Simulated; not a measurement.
**A ladder of settings on liquid (Cs,Li)F at 900 K (112 atoms)**

Aim: see how far forces, energy, pressure and gap of liquid (Cs,Li)F at 900 K (112 atoms) move when the settings change, and what each change costs. A setting counts as converged where the r.m.s. difference of forces stays under 1 % of the r.m.s. force.

Calculated with an electronic-structure code; Kohn-Sham DFT, PBE, PAW (set soft_2), plane waves.

## Step 1: The starting structure

The cell holds 112 atoms: 22 Cs, 34 Li and 56 F. Cell: a = 13.151 Å, b = 13.151 Å, c = 13.151 Å, α = 90.0°, β = 90.0°, γ = 90.0°. 112 atoms (22 Cs, 34 Li, 56 F) placed at random at 2.94 g/cm³, melted at 1600 K for 10 ps at fixed volume with the Lennard-Jones and Coulomb ion parameters for SPC/E (Joung and Cheatham, J. Phys. Chem. B 112, 9020 (2008)), full charges. Snapshot at the end of a hold of 15 ps at 900 K and zero pressure.

Limits known from the start: The starting topology of bonds comes from the classical model, and needn't be the one that DFT or experiment would give. The ion parameters were fitted for water, not for melts, so the density of this cell may lie well off the real melt's. Only the Γ point is sampled, in a cell whose shortest periodic width is 13 Å. No spin–orbit coupling is included, so levels derived from the heavy atoms are approximate.

## Step 2: Plane-wave single point

The first run fixes the reference, at a cutoff of 420 eV.

The input, input.yaml:

```yaml
crystal:
  lattice:
    - [13.15098, 0.0, 0.0]
    - [0.0, 13.15098, 0.0]
    - [0.0, 0.0, 13.15098]
  atoms:
    - { symbol: Cs, position: [0.32982, 0.15839, 0.31234] }
    - { symbol: Cs, position: [0.66083, 0.60833, 0.21148] }
    - { symbol: Cs, position: [0.44494, 0.6678, 0.0018] }
    - { symbol: Cs, position: [0.77933, 0.659, 0.91291] }
    - { symbol: Cs, position: [0.3378, 0.12624, 0.9659] }
    - { symbol: Cs, position: [0.528, 0.41196, 0.83522] }
    - { symbol: Cs, position: [0.76223, 0.84231, 0.70244] }
    - { symbol: Cs, position: [0.01365, 0.32547, 0.23578] }
    - { symbol: Cs, position: [0.44247, 0.36149, 0.15919] }
    - { symbol: Cs, position: [0.73854, 0.02941, 0.36448] }
    - { symbol: Cs, position: [0.07185, 0.7301, 0.44474] }
    - { symbol: Cs, position: [0.99988, 0.2401, 0.55022] }
    - { symbol: Cs, position: [0.97394, 0.02978, 0.8866] }
    - { symbol: Cs, position: [0.40632, 0.94563, 0.53906] }
    - { symbol: Cs, position: [0.72678, 0.36798, 0.11341] }
    - { symbol: Cs, position: [0.40704, 0.3286, 0.62842] }
    - { symbol: Cs, position: [0.94742, 0.3063, 0.9596] }
    - { symbol: Cs, position: [0.91554, 0.52784, 0.63575] }
    - { symbol: Cs, position: [0.28681, 0.87569, 0.18421] }
    - { symbol: Cs, position: [0.62157, 0.72052, 0.46057] }
    - { symbol: Cs, position: [0.20796, 0.34393, 0.88195] }
    - { symbol: Cs, position: [0.21471, 0.13977, 0.67698] }
    - { symbol: Li, position: [0.26401, 0.64222, 0.80788] }
    - { symbol: Li, position: [0.44867, 0.47478, 0.40503] }
    - { symbol: Li, position: [0.5245, 0.17478, 0.4655] }
    - { symbol: Li, position: [0.74243, 0.83906, 0.09105] }
    - { symbol: Li, position: [0.70811, 0.97859, 0.98323] }
    - { symbol: Li, position: [0.18641, 0.54597, 0.084] }
    - { symbol: Li, position: [0.42023, 0.62344, 0.64822] }
    - { symbol: Li, position: [0.75633, 0.09883, 0.64554] }
    - { symbol: Li, position: [0.75986, 0.30812, 0.72844] }
    - { symbol: Li, position: [0.47874, 0.90429, 0.84717] }
    - { symbol: Li, position: [0.51978, 0.93498, 0.03189] }
    - { symbol: Li, position: [0.56078, 0.94531, 0.26284] }
    - { symbol: Li, position: [0.30949, 0.85541, 0.77268] }
    - { symbol: Li, position: [0.94944, 0.82367, 0.05051] }
    - { symbol: Li, position: [0.07446, 0.59091, 0.93147] }
    - { symbol: Li, position: [0.6001, 0.1326, 0.1556] }
    - { symbol: Li, position: [0.39547, 0.73515, 0.40178] }
    - { symbol: Li, position: [0.05319, 0.74312, 0.76352] }
    - { symbol: Li, position: [0.87596, 0.50327, 0.36397] }
    - { symbol: Li, position: [0.08923, 0.09453, 0.37427] }
    - { symbol: Li, position: [0.18227, 0.50641, 0.64752] }
    - { symbol: Li, position: [0.12728, 0.77651, 0.95081] }
    - { symbol: Li, position: [0.94601, 0.63567, 0.17784] }
    - { symbol: Li, position: [0.8482, 0.82052, 0.28567] }
    - { symbol: Li, position: [0.74786, 0.34804, 0.47651] }
    - { symbol: Li, position: [0.52157, 0.09783, 0.77395] }
    - { symbol: Li, position: [0.19604, 0.39092, 0.46598] }
    - { symbol: Li, position: [0.98331, 0.9296, 0.52987] }
    - { symbol: Li, position: [0.82139, 0.08738, 0.13672] }
    - { symbol: Li, position: [0.31323, 0.59671, 0.28885] }
    - { symbol: Li, position: [0.68849, 0.2006, 0.91543] }
    - { symbol: Li, position: [0.67237, 0.51999, 0.55758] }
    - { symbol: Li, position: [0.14331, 0.16228, 0.08359] }
    - { symbol: Li, position: [0.03169, 0.96625, 0.18568] }
    - { symbol: F, position: [0.82892, 0.99048, 0.5714] }
    - { symbol: F, position: [0.08677, 0.89059, 0.05938] }
    - { symbol: F, position: [0.57848, 0.52521, 0.04734] }
    - { symbol: F, position: [0.79899, 0.11033, 0.98488] }
    - { symbol: F, position: [0.74403, 0.1927, 0.20628] }
    - { symbol: F, position: [0.6392, 0.22614, 0.76873] }
    - { symbol: F, position: [0.49688, 0.33863, 0.36012] }
    - { symbol: F, position: [0.99632, 0.78313, 0.63154] }
    - { symbol: F, position: [0.37649, 0.1506, 0.5233] }
    - { symbol: F, position: [0.39235, 0.88195, 0.9553] }
    - { symbol: F, position: [0.54982, 0.08847, 0.31383] }
    - { symbol: F, position: [0.85498, 0.1962, 0.74209] }
    - { symbol: F, position: [0.73465, 0.64171, 0.6419] }
    - { symbol: F, position: [0.51247, 0.51618, 0.57767] }
    - { symbol: F, position: [0.68027, 0.22611, 0.50721] }
    - { symbol: F, position: [0.6282, 0.01527, 0.69131] }
    - { symbol: F, position: [0.58062, 0.24486, 0.02451] }
    - { symbol: F, position: [0.17512, 0.80945, 0.80493] }
    - { symbol: F, position: [0.10303, 0.59611, 0.75799] }
    - { symbol: F, position: [0.68666, 0.84495, 0.30023] }
    - { symbol: F, position: [0.29503, 0.4722, 0.37734] }
    - { symbol: F, position: [0.10042, 0.51126, 0.51098] }
    [... 28 atom lines left out ...]
    - { symbol: F, position: [0.84844, 0.93106, 0.16132] }
    - { symbol: F, position: [0.83497, 0.72937, 0.13629] }
    - { symbol: F, position: [0.81447, 0.87816, 0.95079] }
    - { symbol: F, position: [0.05797, 0.67148, 0.08877] }
    - { symbol: F, position: [0.79935, 0.42587, 0.87787] }
    - { symbol: F, position: [0.12379, 0.24091, 0.39182] }
kpoints:
  mp_grid: { grid: [1, 1, 1] }
hamiltonian:
  xc: pbe
scf:
  occupations: { method: fixed }
output:
  forces: true
  stress: true
  populations: true
  dos:
    method: { smearing: { sigma: 0.1 } }
    de: 0.1
    projected: { site_lists: { Cs: [Cs], F: [F], Li: [Li] } }
  eigenvalues: true
  write_density: true
  write_potential: true
  volumetric_format: npy
```

On the command line:

```bash
> dft run input.yaml --threads 8 --pin off --max-ram 15872MiB --backend cpu --events-out ev --progress --plain --runs-dir out
```

Numbers of over 12 decimals in the logs are rounded to 6 here.

Output:

```text
Engine: dft, x86_64-unknown-linux-gnu
Pseudopotentials: kind: paw
Pseudopotential: Cs, paw, valence charge 9, recommended cutoff 420 eV (normal), Cs.paw
Pseudopotential: Li, paw, valence charge 3, recommended cutoff 420 eV (normal), Li.paw
Pseudopotential: F, paw, valence charge 7, recommended cutoff 420 eV (normal), F.paw
[... 5 lines on functional and potentials left out ...]
Crystal: 112 atoms, lattice volume = 2274.439 Å³
Basis set: ecut = 420 eV, 44299 PW (Γ), exchange–correlation on 180×180×180 points (8 copies of the dense FFT grid, shifted against one another)
Bands: 458, of which v1, the nominal top of the filled ones, is band 346 counted from 1 (345 counted from 0)
Symmetry: 1 space group operations
Space group: P1 (ITA 1), of the structure as read, at distance tolerance 1.3e-4 Å
k-points: 1
[... 7 lines on functional and potentials left out ...]
Initial density: superposition of atomic densities (neutral atoms: chi_scale 0, normalization atom), corrected by the library's trained network
Initial wavefunctions: pseudopotential atomic-orbital guess
Functional: x = pbe(κ = 0.804, μ = 0.219515), c = pbe(β = 0.066725)
SCF iter   1: F=—  HF=-177123.124422 eV  |F-HF|=—  |Δ(HF+E_count)|=         —  Δρ=1.15e-3  dr2=5.51e-2  ethr=1.77e-3  ⟨swp⟩=5.0  Hψ=1632  notcnv=0  defer=110
preconditioner: auto → Resta (q_TF=auto, 2.238 Å⁻¹)  ε∞=2.8  [insulator: Δε(μ)=4.605 eV  Ē_g=14.648 eV  n_scr=436 (ndim 8)  ℏωp=19.4 eV  f_vac=0.178  ε∞_Penn≈2.8]
SCF iter   2: F=—  HF=-177123.120004 eV  |F-HF|=—  |Δ(HF+E_count)|=   4.42e-3  Δρ=6.43e-4  dr2=1.60e-2  ethr=7.96e-6  ⟨swp⟩=2.0  Hψ=687  notcnv=0  defer=110
SCF iter   3: F=—  HF=-177123.120401 eV  |F-HF|=—  |Δ(HF+E_count)|=   3.96e-4  Δρ=4.27e-4  dr2=5.44e-3  ethr=2.31e-6  ⟨swp⟩=3.0  Hψ=663  notcnv=0  defer=110
SCF iter   4: F=—  HF=-177123.119685 eV  |F-HF|=—  |Δ(HF+E_count)|=   7.16e-4  Δρ=1.04e-4  dr2=3.83e-4  ethr=7.87e-7  ⟨swp⟩=3.0  Hψ=663  notcnv=0  defer=110
SCF iter   5: F=—  HF=-177123.119742 eV  |F-HF|=—  |Δ(HF+E_count)|=   5.65e-5  Δρ=5.44e-5  dr2=4.99e-5  ethr=5.54e-8  ⟨swp⟩=2.0  Hψ=649  notcnv=0  defer=110
SCF iter   6: F=—  HF=-177123.119915 eV  |F-HF|=—  |Δ(HF+E_count)|=   1.74e-4  Δρ=2.88e-5  dr2=1.28e-5  ethr=7.22e-9  ⟨swp⟩=2.0  Hψ=804  notcnv=0  defer=109
SCF iter   7: F=—  HF=-177123.119916 eV  |F-HF|=—  |Δ(HF+E_count)|=   3.18e-7  Δρ=5.34e-6  dr2=7.79e-7  ethr=1.86e-9  ⟨swp⟩=2.0  Hψ=648  notcnv=0  defer=109
SCF iter   8: F=—  HF=-177123.119916 eV  |F-HF|=—  |Δ(HF+E_count)|=   7.32e-7  Δρ=3.51e-6  dr2=2.09e-7  ethr=1.13e-10  ⟨swp⟩=2.0  Hψ=660  notcnv=0  defer=109
SCF iter   9: F=-177123.119916 eV  HF=-177123.119916 eV  |F-HF|=2.10e-9  |Δ(HF+E_count)|=   1.60e-8  Δρ=1.08e-6  dr2=2.20e-8  ethr=1.45e-11  ⟨swp⟩=23.0  Hψ=4160  notcnv=0
SCF 1 converged in 9 iterations: F = -177123.119916 eV  dr2 = 2.20e-8
  greatest PAW one-centre occupation: 1.000 electrons in one spin orbital (limit 2), on the Li atom at site 30 (counted from 0), in its partial waves of l = 0
SCF converged after 9 iterations
Free energy (F): -177123.119916 eV
Harris-Foulkes:  -177123.119916 eV  (|F-HF|=2.10e-9)
Internal energy: -177123.119916 eV  (E = F + TS)
E sigma→0 (E₀):  -177123.119916 eV
Fermi energy:    0.756189 eV
--- Per-component energies (eV) ---
  E_band       = -6545.598233
  E_kinetic    = 15448.691263
  E_local      = -53433.003315  (includes V_loc(G=0)·N_el)
  E_nonlocal   = 3634.704921
  E_hartree    = 20709.124786
  E_xc         = -8720.764699
  E_vxc        = -9043.796814  (∫ρ·V_xc dr)
  E_paw        = -123396.986508  (= ΣΔE_a)
  E_vpaw       = -4570.560654  (= ΣTr[D̂ρ^β])
  E_aug_tail   = 0.115756  (compensation charges beyond the density's cutoff)
  E_ewald      = -31365.002120
  E_smearing   = -0.000000  (= −TS)
  E_closure    = 0.000000  (closes the sum)
  Σ components = -177123.119916   (vs F -177123.119916, Δ=0.00e0)
--- Forces (eV/Å), atoms counted from 1 ---
  atom   1  Cs     0.19594011    -0.04530248    -0.23703300
  atom   2  Cs     0.15846460     0.53644074     0.43295399
  atom   3  Cs    -0.60029208     0.27008797    -0.17157781
  atom   4  Cs    -0.49366155    -0.52632656     0.17968270
  atom   5  Cs     0.97003099    -1.08334642     0.12177389
  atom   6  Cs     0.69975466     0.14201557     0.71487802
  atom   7  Cs     0.09470774     0.26212498     0.15176153
  atom   8  Cs     0.07617488     0.32307457     0.07208755
  atom   9  Cs    -0.12708256     0.50635263    -0.08838578
  atom  10  Cs     0.96909179     0.68228815     0.60251065
  atom  11  Cs     0.27724411    -0.39204205    -0.27799971
  atom  12  Cs    -0.96567927     0.19790575     0.71271525
  atom  13  Cs    -0.71926192    -0.70053283    -0.24555759
  atom  14  Cs     0.22949510    -0.13151374     0.00969285
[...]
atom 111  F     -0.27654688    -0.35126379    -0.21101486
  atom 112  F      0.57918157    -0.28245687    -0.01015139
  max |Σ_I F_I| component: 1.05e-4 eV/Å
--- Stress (GPa, compression-positive) ---
       -1.978932       0.000986       0.327186
        0.000986      -1.985122       0.302413
        0.327185       0.302413      -1.956893
  P = ⅓ Tr σ = -1.9736 GPa (-19.736 kbar)
--- Band table (eV) ---
  k-point 0: bands = ["-43.5918", "-43.1496", "-43.1321", "-42.9237", [... 442 levels ...], "10.2137", "10.2477", "10.2593", "10.2991", "10.3251", "10.3562", "10.3854", "10.4196", "10.4293", "10.4933", "10.5167", "10.5376"]
--- Löwdin populations: 112 sites ---
  site symbol       q [e]
     0     Cs      8.0703
     1     Cs      8.0691
     2     Cs      8.0610
[...]
111      F      7.7716
  spilling = 0.006654 (of n_electrons = 692.000000)
```

Run time: 14 s. Hardware: 8 threads of Intel Xeon Platinum 8488C (Sapphire Rapids), shared host; peak memory 3.2 GiB; 98 s of CPU time.

Numbers from this run:

```
free energy                                      : -177123.1199 eV
free energy per atom                             : -1581.4564 eV/atom
SCF cycles                                       : 9
pressure                                         : -1.974 GPa
r.m.s. force component                           : 0.3988 eV/Å
longest force                                    : 1.613 eV/Å
Fermi energy                                     : 0.7562 eV
gap (highest filled to lowest empty level) : 4.692 eV
spilling of the projection                       : 0.006654
```

The r.m.s. force component of 0.40 eV/Å and the pressure of -2.0 GPa set the scale for the differences below.

## Step 3: Functional BLYP

BLYP pairs Becke exchange with LYP correlation, a common choice for molecules and liquids; it tends to underbind solids.

This step: Kohn-Sham DFT, BLYP, PAW (set soft_2), plane waves.

input.yaml, as its differences from that of step 2:

```diff
@@ -10,3 +10,3 @@
 hamiltonian:
-  xc: pbe
+  xc: blyp
 scf:
@@ -22,4 +22 @@
   eigenvalues: true
-  write_density: true
-  write_potential: true
-  volumetric_format: npy
```

Output:

```text
[...]
Crystal: 112 atoms, lattice volume = 2274.439 Å³
Basis set: ecut = 420 eV, 44299 PW (Γ), exchange–correlation on 180×180×180 points (8 copies of the dense FFT grid, shifted against one another)
Bands: 458, of which v1, the nominal top of the filled ones, is band 346 counted from 1 (345 counted from 0)
Symmetry: 1 space group operations
[...]
k-points: 1
[...]
SCF iter   1: F=—  HF=-177692.517676 eV  |F-HF|=—  |Δ(HF+E_count)|=         —  Δρ=7.11e-3  dr2=5.45e-1  ethr=1.77e-3  ⟨swp⟩=5.0  Hψ=1632  notcnv=0  defer=110
[...]
SCF iter   8: F=—  HF=-177692.349370 eV  |F-HF|=—  |Δ(HF+E_count)|=   1.23e-6  Δρ=3.92e-6  dr2=3.79e-7  ethr=1.36e-9  ⟨swp⟩=2.0  Hψ=659  notcnv=0  defer=108
SCF iter   9: F=-177692.349371 eV  HF=-177692.349371 eV  |F-HF|=2.49e-8  |Δ(HF+E_count)|=   4.60e-7  Δρ=1.98e-6  dr2=6.64e-8  ethr=1.45e-11  ⟨swp⟩=19.0  Hψ=3224  notcnv=0
SCF 1 converged in 9 iterations: F = -177692.349371 eV  dr2 = 6.64e-8
[...]
SCF converged after 9 iterations
Free energy (F): -177692.349371 eV
[...]
Internal energy: -177692.349371 eV  (E = F + TS)
E sigma→0 (E₀):  -177692.349371 eV
Fermi energy:    0.898109 eV
[...]
Σ components = -177692.349371   (vs F -177692.349371, Δ=0.00e0)
--- Forces (eV/Å), atoms counted from 1 ---
  atom   1  Cs     0.18079035    -0.03314099    -0.25544334
  atom   2  Cs     0.16287469     0.59023446     0.47666398
  atom   3  Cs    -0.67578177     0.27853497    -0.19133476
  atom   4  Cs    -0.57114445    -0.60958634     0.15719402
[...]
atom 112  F      0.65055819    -0.30426519    -0.02535908
  max |Σ_I F_I| component: 1.24e-4 eV/Å
--- Stress (GPa, compression-positive) ---
       -1.240282      -0.013037       0.350096
       -0.013039      -1.191037       0.302894
        0.350097       0.302894      -1.218004
  P = ⅓ Tr σ = -1.2164 GPa (-12.164 kbar)
--- Band table (eV) ---
[...]
--- Löwdin populations: 112 sites ---
  site symbol       q [e]
     0     Cs      8.0689
     1     Cs      8.0679
     2     Cs      8.0598
[...]
111      F      7.7735
  spilling = 0.006571 (of n_electrons = 692.000000)
```

The job ended after 12 s (8 threads; peak memory 3.2 GiB).

Forces differ from the reference by 36 meV/Å r.m.s., 9.0 % of their size; the pressure by +0.76 GPa and the gap by +0.080 eV.

## Step 4: Dispersion D3(BJ)+ATM

Semilocal functionals miss long-range dispersion, so a term for it is added. Such a term doesn't depend on the density, so the levels stay.

This step: Kohn-Sham DFT, PBE+D3(BJ) with three-body term, PAW (set soft_2), plane waves.

input.yaml, as its differences from that of step 3:

```diff
@@ -10,3 +10,4 @@
 hamiltonian:
-  xc: blyp
+  xc: pbe
+  dispersion: d3bjatm
 scf:
@@ -18,3 +19,3 @@
   dos:
-    method: { smearing: { sigma: 0.1 } }
+    method: { smearing: { sigma: 0.15 } }
     de: 0.1
```

Output:

```text
[...]
Crystal: 112 atoms, lattice volume = 2274.439 Å³
Basis set: ecut = 420 eV, 44299 PW (Γ), exchange–correlation on 180×180×180 points (8 copies of the dense FFT grid, shifted against one another)
Bands: 458, of which v1, the nominal top of the filled ones, is band 346 counted from 1 (345 counted from 0)
Symmetry: 1 space group operations
[...]
k-points: 1
[...]
SCF iter   1: F=—  HF=-177135.342408 eV  |F-HF|=—  |Δ(HF+E_count)|=         —  Δρ=1.15e-3  dr2=5.51e-2  ethr=1.77e-3  ⟨swp⟩=5.0  Hψ=1632  notcnv=0  defer=110
[...]
SCF iter   8: F=—  HF=-177135.337902 eV  |F-HF|=—  |Δ(HF+E_count)|=   7.32e-7  Δρ=3.51e-6  dr2=2.09e-7  ethr=1.13e-10  ⟨swp⟩=2.0  Hψ=660  notcnv=0  defer=109
SCF iter   9: F=-177135.337902 eV  HF=-177135.337902 eV  |F-HF|=2.07e-9  |Δ(HF+E_count)|=   1.59e-8  Δρ=1.08e-6  dr2=2.20e-8  ethr=1.45e-11  ⟨swp⟩=19.0  Hψ=3132  notcnv=0
SCF 1 converged in 9 iterations: F = -177135.337902 eV  dr2 = 2.20e-8
[...]
SCF converged after 9 iterations
Free energy (F): -177135.337902 eV
[...]
Internal energy: -177135.337902 eV  (E = F + TS)
E sigma→0 (E₀):  -177135.337902 eV
Fermi energy:    0.756189 eV
[...]
Σ components = -177135.337902   (vs F -177135.337902, Δ=0.00e0)
--- Forces (eV/Å), atoms counted from 1 ---
  atom   1  Cs     0.20115630    -0.04345037    -0.24529673
  atom   2  Cs     0.15911559     0.55100002     0.44225364
  atom   3  Cs    -0.61273493     0.28924989    -0.17060664
  atom   4  Cs    -0.48268697    -0.51484417     0.18736240
[...]
atom 112  F      0.58259320    -0.28369678    -0.00817314
  max |Σ_I F_I| component: 1.05e-4 eV/Å
--- Stress (GPa, compression-positive) ---
       -2.798154      -0.000574       0.329931
       -0.000573      -2.807059       0.301535
        0.329930       0.301535      -2.776406
  P = ⅓ Tr σ = -2.7939 GPa (-27.939 kbar)
--- Band table (eV) ---
[...]
--- Löwdin populations: 112 sites ---
  site symbol       q [e]
     0     Cs      8.0703
     1     Cs      8.0691
     2     Cs      8.0610
[...]
111      F      7.7716
  spilling = 0.006654 (of n_electrons = 692.000000)
```

Elapsed: 13 s, on 8 threads; peak memory 3.2 GiB; 93 s of CPU time.

Forces differ from the reference by 6.6 meV/Å r.m.s., 1.7 % of their size; the pressure by -0.82 GPa.

(Continued in part 2 of 4.)

[Logs are printed without paths, hosts, clocks, repeated set-up lines and the standing remarks that a program may print on its own settings, such as how far it seeks lower states.]

[Hosts, paths, dates, database ids (printed as entryN), source tags and the programs' standing remarks are cut or masked in the printed files.]
